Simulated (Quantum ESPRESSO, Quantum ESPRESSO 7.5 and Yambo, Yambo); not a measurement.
# LiBr (Fm-3m): G0W0 on several meshes in Yambo

Wanted: mesh dependence of G0W0 for LiBr (Fm-3m).

Program: Quantum ESPRESSO 7.5 and Yambo 5.3.0. Level of theory: PBE and many-body steps on it, plane waves. Results are calculated unless marked as measured.

## (1) Set-up

The structure is cubic, space group Fm-3m (No. 225). Conventional cell: a = 5.501 Å, b = 5.501 Å, c = 5.501 Å, α = 90.00°, β = 90.00°, γ = 90.00°. Nearest to Li lie 6 Br at 2.75 Å. Nearest to Br lie 6 Li at 2.75 Å. Farther neighbours and most contacts between anions are not listed.

The cell and positions come from the Crystallography Open Database and are kept as given unless a step says otherwise.

## (2) Empty states on the mesh, 4×4×4 mesh, 501 bands

This step: Quantum ESPRESSO 7.5; DFT, PBE, plane waves, norm-conserving pseudopotentials.

The sums over transitions need many empty states on a uniform mesh; this step solves for them.

File pw.in:

```
&control
  calculation = 'nscf'
  prefix = 'x'
  outdir = 'o'
  pseudo_dir = 'pseudo'
/
&system
  ibrav = 0
  nat = 2
  ntyp = 2
  ecutwfc = 76.0
  nbnd = 501
  force_symmorphic = .true.
/
&electrons
  conv_thr = 1e-9
  electron_maxstep = 80
  diago_full_acc = .true.
  diago_thr_init = 5e-6
/
ATOMIC_SPECIES
  Li 6.94 Li.upf
  Br 79.904 Br.upf
CELL_PARAMETERS angstrom
  0.0000000000 2.7506500000 2.7506500000
  2.7506500000 0.0000000000 2.7506500000
  2.7506500000 2.7506500000 0.0000000000
ATOMIC_POSITIONS crystal
  Li 0.0000000000 0.0000000000 0.0000000000
  Br 0.5000000000 0.5000000000 0.5000000000
K_POINTS automatic
  4 4 4 0 0 0
```

The run is started by

```sh
OMP_NUM_THREADS=1 mpirun -n 4 pw.x -nk 4 -in pw.in > pw.out
```

What it wrote:

```text
Program PWSCF v.7.5 starts

     This program is part of the open-source Quantum ESPRESSO suite
     for quantum simulation of materials; please cite
         "P. Giannozzi et al., J. Phys.:Condens. Matter 21 395502 (2009);
         "P. Giannozzi et al., J. Phys.:Condens. Matter 29 465901 (2017);
         "P. Giannozzi et al., J. Chem. Phys. 152 154105 (2020);
     in publications or presentations arising from this work. More details at

     Atomic positions and unit cell read from directory:
     o/x.save/

     Message from routine setup:
[...]
72.0947  72.0947  72.3074  78.3033  78.9197  81.1973  81.1973  81.7034
     [... 51 further rows ...]
   295.4891 295.7500 296.0060 296.0060 296.2244 296.2397 297.0204 297.0204
   298.2273 298.2273 298.7194 298.9103 298.9103

          k = 0.3536 0.0000 0.0000 (  3122 PWs)   bands (ev):

     [... further k-points ...]

     highest occupied, lowest unoccupied level (ev):     3.6882    8.6263

     XML data file, pseudopotentials, collected wavefunctions

=------------------------------------------------------------------------------=
   JOB DONE.
=------------------------------------------------------------------------------=
```

Wall time 53 s (4 MPI ranks of Arm Neoverse V2, shared host); peak memory 0.85 GiB; 3.5 min of CPU time.

This step gave:

```
gap                                                           : 4.938 eV
k of the valence top                                          : 0, 0, 0
k of the conduction bottom                                    : 0, 0, 0
least direct gap                                              : 4.938 eV
k points computed                                             : 8
lowest point of the top converged band, above the valence top : 287.2114 eV
```

On this mesh the gap is 4.938 eV.

The density comes from a self-consistent run that is not shown.

## (3) Conversion and set-up

This step: Yambo 5.3.0; conversion and set-up on PBE, plane waves, norm-conserving pseudopotentials.

The states are converted to the many-body program's format and the q mesh is built.

The run is started by

```sh
(cd o/x.save; p2y > p2y.log; mv SAVE ../..); yambo > setup.log
```

What it wrote:

```text
 Yambo, version 5.3.0

 [02] CORE Variables Setup
 =========================

  [02.01] Unit cells
  ==================

  Cell kind             :  FCC
  Atoms in the cell     :  Li  Br
  number of Li atoms    :  1
  number of Br atoms    :  1

  List of atomic masses
  Mass of Li    :  6.940000
  Mass of Br    :  79.90400

  List of atomic coordinates    : [cc]
  Li1       :  0.000000  0.000000  0.000000  order 1
  Br1       :  5.197975  5.197975  5.197975  order 2

  Alat factors          :  5.197975  5.197975  5.197975 [a.u.]
  Direct lattice volume :  280.8876 [a.u.]
[...]
==========================================

 IBZ Q-points                                      :   8
 BZ  Q-points                                      :   64

 K/Q-points units:
 rlu = crystal or reduced units; cc = cartesian coordinates; iku = interal k-units

 Q [1]          [rlu]:  0.000000  0.000000  0.000000
 Q [2]          [rlu]: -0.97745E-17 -0.97745E-17  0.25000
 Q [3]          [rlu]:  0.19549E-16  0.19549E-16 -0.50000
[...]
Q [7]          [rlu]: -0.25816E-17 -0.50000     -0.50000
 Q [8]          [rlu]:  0.250000 -0.500000 -0.250000

  [03.01] X indexes
  =================

   [03.01.01] Sigma indexes
   ========================

 [06] Game Over & Game summary
```

## (4) 4×4×4

Now the one-shot GW correction: screening in the RPA, then the self-energy of the levels asked for.

This step: G0W0 on PBE, plane waves, norm-conserving pseudopotentials.

File gw2.in:

```
HF_and_locXC
gw0
dyson
ppa
em1d
rim_cut
RandQpts= 1000000
RandGvec= 1 RL
EXXRLvcs= 76 Ry
VXCRLvcs= 304 Ry
Chimod= "HARTREE"
% BndsRnXp
 1 | 210 |
%
NGsBlkXp= 17 Ry
% LongDrXp
 1 | 1 | 1 |
%
% GbndRnge
 1 | 210 |
%
DysSolver= "n"
ExtendOut
PPAPntXp= 27.21138 eV
% QPkrange
 1 | 1 | 9 | 12 |
%
```

The run is started by

```sh
OMP_NUM_THREADS=1 mpirun -n 4 yambo -F gw2.in -J gw2 -C gw2 > gw2.log
```

What it wrote:

```text
 Yambo, version 5.3.0

 [02] CORE Variables Setup
 =========================

  [... cell, symmetries and grids as in the set-up ...]

  [02.05] Energies & Occupations
  ==============================

  [X] === General ===
  [X] Electronic Temperature                        :  0.000000  0.000000 [eV K]
  [X] Bosonic    Temperature                        :  0.000000  0.000000 [eV K]
  [X] Finite Temperature mode                       : no
  [X] El. density                                   :  0.48050E+24 [cm-3]
  [X] Fermi Level                                   :  3.688161 [eV]

  [X] === Gaps and Widths ===
  [X] Conduction Band Min                           :  4.938102 [eV]
  [X] Valence Band Max                              :  0.000000 [eV]
  [X] Filled Bands                                  :  10
  [X] Empty Bands                                   :    11   501
  [X] Direct Gap                                    :  4.938102 [eV]
  [X] Direct Gap localized at k                     :  1
  [X] Indirect Gap                                  :  4.938102 [eV]
  [X] Indirect Gap between kpts                     :  1  1
  [X] Last valence band width                       :  1.136711 [eV]
  [X] 1st conduction band width                     :  3.078079 [eV]

 [03] Transferred momenta grid and indexing
 ==========================================

 IBZ Q-points                                      :   8
 BZ  Q-points                                      :   64

 K/Q-points units:
 rlu = crystal or reduced units; cc = cartesian coordinates; iku = interal k-units

 Q [1]          [rlu]:  0.000000  0.000000  0.000000
 Q [2]          [rlu]: -0.97745E-17 -0.97745E-17  0.25000
 Q [3]          [rlu]:  0.19549E-16  0.19549E-16 -0.50000
 Q [4]          [rlu]:  0.12908E-17  0.25000      0.25000
 Q [5]          [rlu]:  0.21767E-16  0.25000      0.50000
 Q [6]          [rlu]:  0.19549E-16  0.25000     -0.25000
 Q [7]          [rlu]: -0.25816E-17 -0.50000     -0.50000
 Q [8]          [rlu]:  0.250000 -0.500000 -0.250000

 [04] Coloumb potential Random Integration (RIM)
 ===============================================

  [04.01] RIM initialization
  ==========================

  * Diagonal components only detected *

  8 x (sBL volume)        :  0.110387 [a.u.]
  sBZ random points       :  1000000
  Points outside the sBZ  :   7968281
  RL volume               :  0.883094 [a.u.]
  Integrated volume       :  0.886609 [a.u.]

  [04.02] RIM integrals
  =====================

  Gamma point sphere radius             :  0.087014 [a.u.]
  Points outside the sphere             :   800476
  [Int_sBZ(q=0) 1/q^2]*(Vol_sBZ)^(-1/3) =:  7.776341
                                 should be <:  7.795600

  Summary of Coulomb integrals for non-metallic bands |Q|[au] RIM/Bare

  Q [1] 0.100000E-4 0.997530 * Q [2] 0.261708 1.068455
  Q [4] 0.302194 1.066792 * Q [6] 0.427367 1.029758
  Q [5] 0.501132 1.022667 * Q [3] 0.523415 1.020719
  Q [7] 0.604388 1.017590 * Q [8] 0.675726 1.014588

 [WARNING] [Xp] User bands 1-210 break level degeneracy

 [05] Dipoles
 ============

  [05.01] Setup: observables and procedures
  =========================================

 [06] Dynamic Dielectric Matrix (PPA)
 ====================================

 [WR./gw2//ndb.pp]---------------------------------------------------------------
  Brillouin Zone Q/K grids (IBZ/BZ)                :    8   64    8   64
  RL vectors                                       :   3839 [WF]
  Coulomb cutoff potential                         : none
  Electronic Temperature                           :  0.000000 [K]
  Bosonic    Temperature                           :  0.000000 [K]
  PPA    diel. fun.  energies                      : Perdew, Burke & Ernzerhof(X)+Perdew, Burke & Ernzerhof(C)
  wavefunctions                                    : Perdew, Burke & Ernzerhof(X)+Perdew, Burke & Ernzerhof(C)
  Global Gauge                                     : length
  X matrix size                                    :   339
  X band range                                     :    1  210
  X e/h energy range                               : -1.000000 -1.000000 [eV]
  X Time ordering                                  : R
  X Hxc Kernel                                     : HARTREE
  X Drude frequency                                :  0.000000  0.000000
  X poles                                          :  100.0000 [o/o]
  RL vectors in the sum                            :   3839
  [r,Vnl] included                                 : yes
  Field direction                                  :  0.577350E-5  0.577350E-5  0.577350E-5
  BZ energy Double Grid                            : no
  BZ energy DbGd points                            : 0
  BZ Q point size factor                           : -1.000000
  X Optical Averaged directions                    : none

 [07] Local Exchange-Correlation + Non-Local Fock
 ================================================

 [VXC] Plane waves :  25125
 [EXS] Plane waves :   3215

 QP @ state[ 1 ] K range:  1  1
 QP @ state[ 1 ] b range:   9  12

 [xc] Functional : Perdew, Burke & Ernzerhof(X)+Perdew, Burke & Ernzerhof(C)
 [xc] LIBXC used to calculate xc functional
  PP Number of Atomic Species                      :  2
  NLCC RL compoments                               :  25125
  PP Number of Atomic Species                      :  2
  NLCC RL compoments                               :  25125

 [xc] E_xc :  -14.20358 [Ha]
      E_xc :  -28.40717 [Ry]

  Local XC kind (lXC) : Perdew, Burke & Ernzerhof(X)+Perdew, Burke & Ernzerhof(C)
  Non-Local XC kind (nlXC) : Hartree-Fock

  Corrections @ K [1] :  [eV]
 <9|nlXC|9> = -20.02582 -0.40958E-17 <9|lXC|9> = -14.96863  0.70806E-16
 <10|nlXC|10> = -20.02597  0.24415E-17 <10|lXC|10> = -14.96863  0.56645E-15
 <11|nlXC|11> = -5.957624  0.31985E-17 <11|lXC|11> = -9.798777  0.47202E-16
 <12|nlXC|12> = -3.739683  0.39799E-18 <12|lXC|12> = -8.709831 -0.47204E-16

 [08] Dyson equation: Newton solver
 ==================================

  [08.01] G0W0 (W PPA)
  ====================

  [  GW  ] Bands range     :    1  210
  [GW/PPA] G damping       :  0.100000 [eV]

  QP @ state[ 1 ] K range:  1  1
  QP @ state[ 1 ] b range:   9  12

   Sc/G bands                                       :    1  210
   Sc/G damping                                     :  0.100000 ev
   Sc bands terminator                              : no
   Sx RL components                                 :   3215

   QP @ state[ 1 ] K range                          :  1  1
   QP @ state[ 1 ] b range                          :   9  12
   GF energies kind                                 : Perdew, Burke & Ernzerhof(X)+Perdew, Burke & Ernzerhof(C)
   GF WF`s kind                                     : Perdew, Burke & Ernzerhof(X)+Perdew, Burke & Ernzerhof(C)
   Xs energies kind                                 : Perdew, Burke & Ernzerhof(X)+Perdew, Burke & Ernzerhof(C)
   Xs WF`s kind                                     : Perdew, Burke & Ernzerhof(X)+Perdew, Burke & Ernzerhof(C)

 [11] Game Over & Game summary
```

This step gave:

- G0W0 gap on the points computed: 7.905 eV
- starting gap on the mesh: 4.938 eV
- k of the valence top: 0, 0, 0
- k of the conduction bottom: 0, 0, 0
- least direct G0W0 gap on the computed points: 7.905 eV
- Z at the valence top: 0.8187
- Z at the conduction bottom: 0.8481

The gap on the mesh goes from 4.94 eV to 7.90 eV, a correction of +2.97 eV.

## (5) Empty states on the mesh, 2×2×2 mesh, 210 bands

This step: Quantum ESPRESSO 7.5; DFT, PBE, plane waves, norm-conserving pseudopotentials.

pw.in, as its differences from that of step 2:

```diff
@@ -11,3 +11,3 @@
   ecutwfc = 76.0
-  nbnd = 501
+  nbnd = 210
   force_symmorphic = .true.
@@ -31,2 +31,2 @@
 K_POINTS automatic
-  4 4 4 0 0 0
+  2 2 2 0 0 0
```

The run is started by

```sh
OMP_NUM_THREADS=1 mpirun -n 4 pw.x -nk 4 -in pw.in > pw.out
```

What it wrote:

```text
[banner, memory and clock lines left out]
Program PWSCF v.7.5 starts

     Atomic positions and unit cell read from directory:
     o/x.save/

     Message from routine setup:
     using ibrav=0 with symmetry is DISCOURAGED, use correct ibrav instead

     Message from routine divide_et_impera:
     suboptimal parallelization: some nodes have no k-points

     G-vector sticks info

     bravais-lattice index     =            0
     lattice parameter (alat)  =       7.3510  a.u.
     unit-cell volume          =     280.8876 (a.u.)^3
     number of atoms/cell      =            2
[...]
[... 15 further rows ...]
[...]
168.7074 168.7074

          k =-0.3536-0.3536 0.3536 (  3142 PWs)   bands (ev):

[...]
[... 15 further rows ...]
[...]
160.3893 160.5872

          k =-0.7071 0.0000 0.0000 (  3138 PWs)   bands (ev):

[...]
74.9149  75.8722  79.9379  80.2758  80.2758  80.6276  80.6281  80.9673
     [... 15 further rows ...]
   159.5568 159.7712 159.7712 159.9476 160.5863 160.5863 161.5810 161.9028
   161.9028 162.3723

     highest occupied, lowest unoccupied level (ev):     3.6882    8.6263

     XML data file, pseudopotentials, collected wavefunctions
```

The job ended after 6.2 s (4 MPI ranks; peak memory 0.36 GiB).

Numbers from this step:

```yaml
gap: 4.938 eV
k_of_the_valence_top: 0, 0, 0
k_of_the_conduction_bottom: 0, 0, 0
least_direct_gap: 4.938 eV
k_points_computed: 3
lowest_point_of_the_top_converged_band_above_the_valence_top: 156.8991 eV
```

On this mesh the gap is 4.938 eV.

## (6) Conversion and set-up

This step: Yambo 5.3.0; conversion and set-up on PBE, plane waves, norm-conserving pseudopotentials.

The run is started by

```sh
(cd o/x.save; p2y > p2y.log; mv SAVE ../..); yambo > setup.log
```

What it wrote:

```text
 Yambo, version 5.3.0

 [02] CORE Variables Setup
 =========================

  [02.01] Unit cells
  ==================

  Cell kind             :  FCC
  Atoms in the cell     :  Li  Br
  number of Li atoms    :  1
  number of Br atoms    :  1

  List of atomic masses
  Mass of Li    :  6.940000
  Mass of Br    :  79.90400

  List of atomic coordinates    : [cc]
  Li1       :  0.000000  0.000000  0.000000  order 1
  Br1       :  5.197975  5.197975  5.197975  order 2

  Alat factors          :  5.197975  5.197975  5.197975 [a.u.]
  Direct lattice volume :  280.8876 [a.u.]
[...]
0.000000  0.000000  0.000000  0.000000  0.000000  0.000000  0.000000  0.000000

 [03] Transferred momenta grid and indexing
 ==========================================

 IBZ Q-points                                      :  3
 BZ  Q-points                                      :   8

 K/Q-points units:
 rlu = crystal or reduced units; cc = cartesian coordinates; iku = interal k-units

 Q [1]          [rlu]:  0.000000  0.000000  0.000000
 Q [2]          [rlu]:  0.19549E-16  0.19549E-16 -0.50000
 Q [3]          [rlu]: -0.25816E-17 -0.50000     -0.50000

  [03.01] X indexes
  =================

   [03.01.01] Sigma indexes
   ========================

 [06] Game Over & Game summary
```

## (7) 2×2×2

This step: G0W0 on PBE, plane waves, norm-conserving pseudopotentials.

File gw11.in:

```
HF_and_locXC
gw0
dyson
ppa
em1d
rim_cut
RandQpts= 1000000
RandGvec= 1 RL
EXXRLvcs= 76 Ry
VXCRLvcs= 304 Ry
Chimod= "HARTREE"
% BndsRnXp
 1 | 210 |
%
NGsBlkXp= 17 Ry
% LongDrXp
 1 | 1 | 1 |
%
% GbndRnge
 1 | 210 |
%
DysSolver= "n"
ExtendOut
PPAPntXp= 27.21138 eV
% QPkrange
 1 | 1 | 9 | 12 |
%
```

The run is started by

```sh
OMP_NUM_THREADS=1 mpirun -n 4 yambo -F gw11.in -J gw11 -C gw11 > gw11.log
```

What it wrote:

```text
 Yambo, version 5.3.0

 [02] CORE Variables Setup
 =========================

  [... cell, symmetries and grids as in the set-up ...]

  [02.05] Energies & Occupations
  ==============================

  [X] === General ===
  [X] Electronic Temperature                        :  0.000000  0.000000 [eV K]
  [X] Bosonic    Temperature                        :  0.000000  0.000000 [eV K]
  [X] Finite Temperature mode                       : no
  [X] El. density                                   :  0.48050E+24 [cm-3]
  [X] Fermi Level                                   :  3.688161 [eV]

  [X] === Gaps and Widths ===
  [X] Conduction Band Min                           :  4.938102 [eV]
  [X] Valence Band Max                              :  0.000000 [eV]
  [X] Filled Bands                                  :  10
  [X] Empty Bands                                   :   11  210
  [X] Direct Gap                                    :  4.938102 [eV]
  [X] Direct Gap localized at k                     :  1
  [X] Indirect Gap                                  :  4.938102 [eV]
  [X] Indirect Gap between kpts                     :  1  1
  [X] Last valence band width                       :  1.134067 [eV]
  [X] 1st conduction band width                     :  1.309130 [eV]

 [03] Transferred momenta grid and indexing
 ==========================================

 IBZ Q-points                                      :  3
 BZ  Q-points                                      :   8

 K/Q-points units:
 rlu = crystal or reduced units; cc = cartesian coordinates; iku = interal k-units

 Q [1]          [rlu]:  0.000000  0.000000  0.000000
 Q [2]          [rlu]:  0.19549E-16  0.19549E-16 -0.50000
 Q [3]          [rlu]: -0.25816E-17 -0.50000     -0.50000

 [04] Coloumb potential Random Integration (RIM)
[...]
================================================

 [VXC] Plane waves :  25125
 [EXS] Plane waves :   3215

 QP @ state[ 1 ] K range:  1  1
 QP @ state[ 1 ] b range:   9  12

 [xc] Functional : Perdew, Burke & Ernzerhof(X)+Perdew, Burke & Ernzerhof(C)
 [xc] LIBXC used to calculate xc functional
  PP Number of Atomic Species                      :  2
  NLCC RL compoments                               :  25125
  PP Number of Atomic Species                      :  2
  NLCC RL compoments                               :  25125

 [xc] E_xc :  -14.25191 [Ha]
      E_xc :  -28.50382 [Ry]

  Local XC kind (lXC) : Perdew, Burke & Ernzerhof(X)+Perdew, Burke & Ernzerhof(C)
  Non-Local XC kind (nlXC) : Hartree-Fock

  Corrections @ K [1] :  [eV]
 <9|nlXC|9> = -20.10926  0.34091E-17 <9|lXC|9> = -15.02532  0.56645E-15
 <10|nlXC|10> = -20.10926  0.63129E-18 <10|lXC|10> = -15.02532  0.18882E-15
 <11|nlXC|11> = -5.332869 -0.33481E-17 <11|lXC|11> = -9.607663 -0.18882E-15
 <12|nlXC|12> = -3.494866 -0.40495E-17 <12|lXC|12> = -8.587621 -0.94408E-16

 [08] Dyson equation: Newton solver
 ==================================

  [08.01] G0W0 (W PPA)
  ====================

  [  GW  ] Bands range     :    1  210
  [GW/PPA] G damping       :  0.100000 [eV]

  QP @ state[ 1 ] K range:  1  1
  QP @ state[ 1 ] b range:   9  12

   Sc/G bands                                       :    1  210
   Sc/G damping                                     :  0.100000 ev
   Sc bands terminator                              : no
   Sx RL components                                 :   3215

   QP @ state[ 1 ] K range                          :  1  1
   QP @ state[ 1 ] b range                          :   9  12
   GF energies kind                                 : Perdew, Burke & Ernzerhof(X)+Perdew, Burke & Ernzerhof(C)
   GF WF`s kind                                     : Perdew, Burke & Ernzerhof(X)+Perdew, Burke & Ernzerhof(C)
   Xs energies kind                                 : Perdew, Burke & Ernzerhof(X)+Perdew, Burke & Ernzerhof(C)
   Xs WF`s kind                                     : Perdew, Burke & Ernzerhof(X)+Perdew, Burke & Ernzerhof(C)

 [11] Game Over & Game summary
```

This step gave:

| Quantity | Value |
| --- | --- |
| G0W0 gap on the points computed | 7.697 eV |
| starting gap on the mesh | 4.938 eV |
| k of the valence top | 0, 0, 0 |
| k of the conduction bottom | 0, 0, 0 |
| least direct G0W0 gap on the computed points | 7.697 eV |
| Z at the valence top | 0.8182 |
| Z at the conduction bottom | 0.8412 |

Against G0W0 in Yambo (4×4×4 mesh, 210 bands, screening to 231.3 eV, Godby-Needs plasmon pole), the gap moves by −0.207 eV.

(Part 1 of 2 ends here.)

[Paths, hosts, dates, memory and timing lines, banners, echoed tables and standing remarks are left out of the program output.]

[Logs are printed without paths, hosts, clocks, repeated set-up lines and the standing remarks that a program may print on its own settings, such as how far it seeks lower states.]

[Runs of the session that timed out or met a known fault of the program may be left out.]

[Hosts, paths, dates, database ids (printed as entryN), source tags and the programs' standing remarks are cut or masked in the printed files.]
